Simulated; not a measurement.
# GaP (F-43m): the gap up the ladder of methods, part 2 of 2

Wanted: a ladder of band gaps for GaP (F-43m), cheapest first.

Density functionals, hybrids and G0W0, plane waves, PAW. Known limits of the many-body steps: not at the basis limit; no spin-orbit coupling.

So far. Step 6 (G0W0@PBE, 8×8×8 mesh, 1089 empty bands, screening to …): The gap on the mesh goes from 1.64 eV to 2.24 eV, a correction of +0.60 eV. Between the two edge states, bare exchange in place of the xc potential would open the gap by 5.32 eV, and correlation takes back 4.73 eV. The start differs from the 1.60 eV found before because this mesh misses an edge (the files differ too).

In doubt: masses and optical values from hybrid runs of this build are listed as unsure (steps 7, 8), which bears on the screening that GW takes from such a start.

## 8. G0W0@PBE0, 8×8×8 mesh, 363 empty bands, screening to 250 eV, hard PAW files

This step: G0W0 on PBE0, plane waves, PAW.

Contents of input.yaml:

```yaml
crystal:
  lattice:
    - [0.0, 2.72525, 2.72525]
    - [2.72525, 0.0, 2.72525]
    - [2.72525, 2.72525, 0.0]
  atoms:
    - { symbol: Ga, position: [0.0, 0.0, 0.0] }
    - { symbol: P, position: [0.25, 0.25, 0.25] }
kpoints:
  mp_grid: { grid: [8, 8, 8] }
hamiltonian:
  xc: pbe0
  pseudopotentials: { kind: paw, source: dft }
scf:
  occupations: { method: fixed }
gw:
  n_empty_bands: 363
  ecut_chi: 250
  qp_bands: [v2, c2]
  qp_kpoints: band_edges
  screening: { model: contour_deformation }
```

Command:

```
$ dft run input.yaml --threads 3 --pin off --max-ram 92160MiB --backend cuda --events-out ev --progress --plain --runs-dir out --devices 1 --max-vram 13GiB
```

Numbers of over 12 decimals in the logs are rounded to 6 here.

Output:

```text
GPUs: using 1 of 1 available (devices: 1).
[...]
GPU FFT provider: cuFFT
GPU libraries: cuBLAS 13.8.2, cuFFT 12.4.0, cuSOLVER 12.3.4
Crystal: 2 atoms, lattice volume = 40.481 Å³
Basis set: ecut = 1020 eV, 2975 PW (Γ)
Bands: 17, of which v1, the nominal top of the filled ones, is band 13 counted from 1 (12 counted from 0)
Symmetry: 24 space group operations
[...]
k-points: 29 of 512 (time reversal used)
[...]
1    14     11.1291    -9.5249    -4.0966   -13.2835  0.8124    10.7918    10.7909  root
     1    15     12.9288    -7.3583    -4.2496   -11.2458  0.8073    12.5679    12.5667  root
[...]
28    12      3.1198   -15.7691     2.0667   -13.6773  0.7739     3.0946     3.0946  root
    28    13      3.3273   -15.1787     1.8888   -13.2499  0.7793     3.2872     3.2873  root
    28    14     13.2987    -6.9471    -4.2019   -10.6801  0.8041    12.8320    12.8299  root
    28    15     13.7942    -8.5546    -4.8462   -13.0237  0.7853    13.4188    13.4171  root
[key lines of the parts left out:]
Free energy (F): -9171.824749 eV
Fermi energy:    7.098614 eV
```

The job ended after 4.1 min (1 × NVIDIA H100 80GB HBM3 (shared by 6 runs) with 3 threads of AMD EPYC 7R13 (Zen 3), shared host; peak memory 9.4 GiB).

Numbers from this step:

```
bands summed                                 : 376
RPA ε∞ on this mesh (eigenvalues)            : 6.879, 6.879, 6.879
plane waves in the screening matrix          : 339
G0W0 gap on the mesh                         : 2.669 eV
k of the valence top                         : 0, 0, 0
k of the conduction bottom                   : 0, -0.5, -0.5
starting gap on the mesh                     : 2.945 eV
least direct G0W0 gap on the computed points : 3.219 eV
```

Against the run with 8×8×8 mesh, 363 empty bands, screening to 250 eV, hard PAW files on HSE06, the gap moves by +0.16 eV, while the start moved by +0.66 eV.

## 9. G0W0@LDA, 8×8×8 mesh, 363 empty bands, screening to 250 eV, hard PAW files

This step: G0W0 on LDA, plane waves, PAW.

input.yaml: that of step 8 with these lines changed.

```diff
@@ -11,3 +11,3 @@
 hamiltonian:
-  xc: pbe0
+  xc: lda
   pseudopotentials: { kind: paw, source: dft }
```

Output:

```text
GPUs: using 1 of 1 available (devices: 1).
[...]
GPU FFT provider: cuFFT
GPU libraries: cuBLAS 13.8.2, cuFFT 12.4.0, cuSOLVER 12.3.4
Crystal: 2 atoms, lattice volume = 40.481 Å³
Basis set: ecut = 1020 eV, 2975 PW (Γ)
Bands: 17, of which v1, the nominal top of the filled ones, is band 13 counted from 1 (12 counted from 0)
Symmetry: 24 space group operations
[...]
k-points: 29 of 512 (time reversal used)
[...]
1    15     11.7663    -7.6833    -4.6427   -12.6530  0.7655    12.0950    12.0933  root
[...]
28    12      4.0069   -15.7772     2.4067   -12.8247  0.7200     3.4533     3.4610  root
    28    13      4.1543   -15.0571     2.1792   -12.3533  0.7267     3.6224     3.6298  root
    28    14     12.2174    -7.3493    -4.6335   -12.1598  0.7587    12.3950    12.3944  root
    28    15     12.3890    -8.9171    -5.3658   -14.6786  0.7334    12.7885    12.7846  root
[key lines of the parts left out:]
SCF converged after 7 iterations
Free energy (F): -9064.753385 eV
Fermi energy:    7.627593 eV
```

Elapsed: 2.6 min, on 1 × NVIDIA H100 80GB HBM3 (shared by 6 runs) with 3 threads; peak memory 2.5 GiB; 4.5 min of CPU time.

This step gave:

| Item | Value |
| --- | --- |
| bands summed | 376 |
| RPA ε∞ on this mesh (eigenvalues) | 11.54, 11.54, 11.54 |
| plane waves in the screening matrix | 339 |
| G0W0 gap on the mesh | 2.173 eV |
| k of the valence top | 0, 0, 0 |
| k of the conduction bottom | 0, -0.5, -0.5 |
| starting gap on the mesh | 1.491 eV |
| least direct G0W0 gap on the computed points | 2.528 eV |

Against the run with 8×8×8 mesh, 363 empty bands, screening to 250 eV, hard PAW files on PBE0, the gap moves by −0.50 eV, while the start moved by −1.45 eV.

## 10. Gap and cost by level

Times are wall times on 1 × NVIDIA H100 80GB HBM3 (shared by 6 runs) with 3 threads of AMD EPYC 7R13 (Zen 3), shared host. The host was busy with other work, so they are no guide to cost. G0W0 rows are gaps on the mesh, lowered by the amount that the mesh misses the start's edges, a rough step that assumes the same correction there, and left as they are where G0W0 moved an edge; those marked * are gaps on the mesh alone. Each GW time includes its own self-consistent start, and the row with a band path holds that path's cost.

```csv
level,mesh,"empty bands, cutoff",gap (eV),least direct gap (eV),time
PBE,8×8×8,-,1.60,1.83,13 s
PBE+SOC,8×8×8,-,1.58,1.80,7.4 s
HSE06,6×6×6,-,2.26,2.80,16 s
HSE06+SOC,6×6×6,-,2.23,2.77,35 s
G0W0@PBE,8×8×8,"1089, 520 eV",2.20,-,12 min
G0W0@HSE06,8×8×8,"363, 250 eV",2.48,-,4.3 min
G0W0@PBE0*,8×8×8,"363, 250 eV",2.67,-,4.1 min
G0W0@LDA*,8×8×8,"363, 250 eV",2.17,-,2.6 min
```

## 11. Results

```json
{
 "PBE": "1.60 eV",
 "PBE+SOC": "1.58 eV",
 "HSE06": "2.26 eV",
 "HSE06+SOC": "2.23 eV",
 "G0W0@PBE": "2.20 eV (1102 bands)",
 "G0W0@HSE06": "2.48 eV (376 bands)",
 "G0W0@PBE0": "2.67 eV (376 bands, on the mesh alone)",
 "G0W0@LDA": "2.17 eV (376 bands, on the mesh alone)",
 "how G0W0 is read": "gap on the mesh, lowered by the amount that the mesh misses the start's edges, a rough step that assumes the same correction there",
 "known limits": "not at the basis limit; no spin-orbit coupling"
}
```

In words: The lowest rung within 0.25 eV of the measured gap is HSE06 (2.26 eV). Of the functionals, HSE06 lies nearest G0W0@PBE (+0.06 eV), at 0.023 times its time. The G0W0 values span 0.50 eV over their starting points, which themselves span 1.45 eV. Spin-orbit coupling changes the PBE gap by −0.03 eV; only rows marked SOC hold it. The G0W0 rows differ in bands and cutoff, so their differences hold a basis part of either sign. Against experiment, by G0W0@PBE: the gap of 2.20 eV lies −0.05 eV from the measured 2.25 ± 0.04 eV (indirect, 300 K, on Si, 2020). Against 2.25 eV, taken from the reports other than exciton lines (an optical edge can lie above the fundamental gap where that is forbidden), the errors run: HSE06 +0.01, HSE06+SOC −0.02, G0W0@PBE −0.05, G0W0@LDA −0.08, G0W0@HSE06 +0.23, G0W0@PBE0 +0.42, PBE −0.65, PBE+SOC −0.67 eV. The calculation has static nuclei and no excitons; a measured gap holds zero-point and thermal motion, which mostly lowers it. Bands and cutoff are finite, so the gap is not at the basis limit. The miss can reach some tenths of an eV and take either sign; the mesh is an error of its own.

[Paths, hosts, dates, memory and timing lines, banners, echoed tables and standing remarks are left out of the program output.]

[Logs are printed without paths, hosts, clocks, repeated set-up lines and the standing remarks that a program may print on its own settings, such as how far it seeks lower states.]

[Runs of the session that timed out or met a known fault of the program may be left out.]

[Cells called generated may have been cut or substituted from an entry of the Crystallography Open Database or the Materials Project.]

[Hosts, paths, dates, database ids (printed as entryN), source tags and the programs' standing remarks are cut or masked in the printed files.]
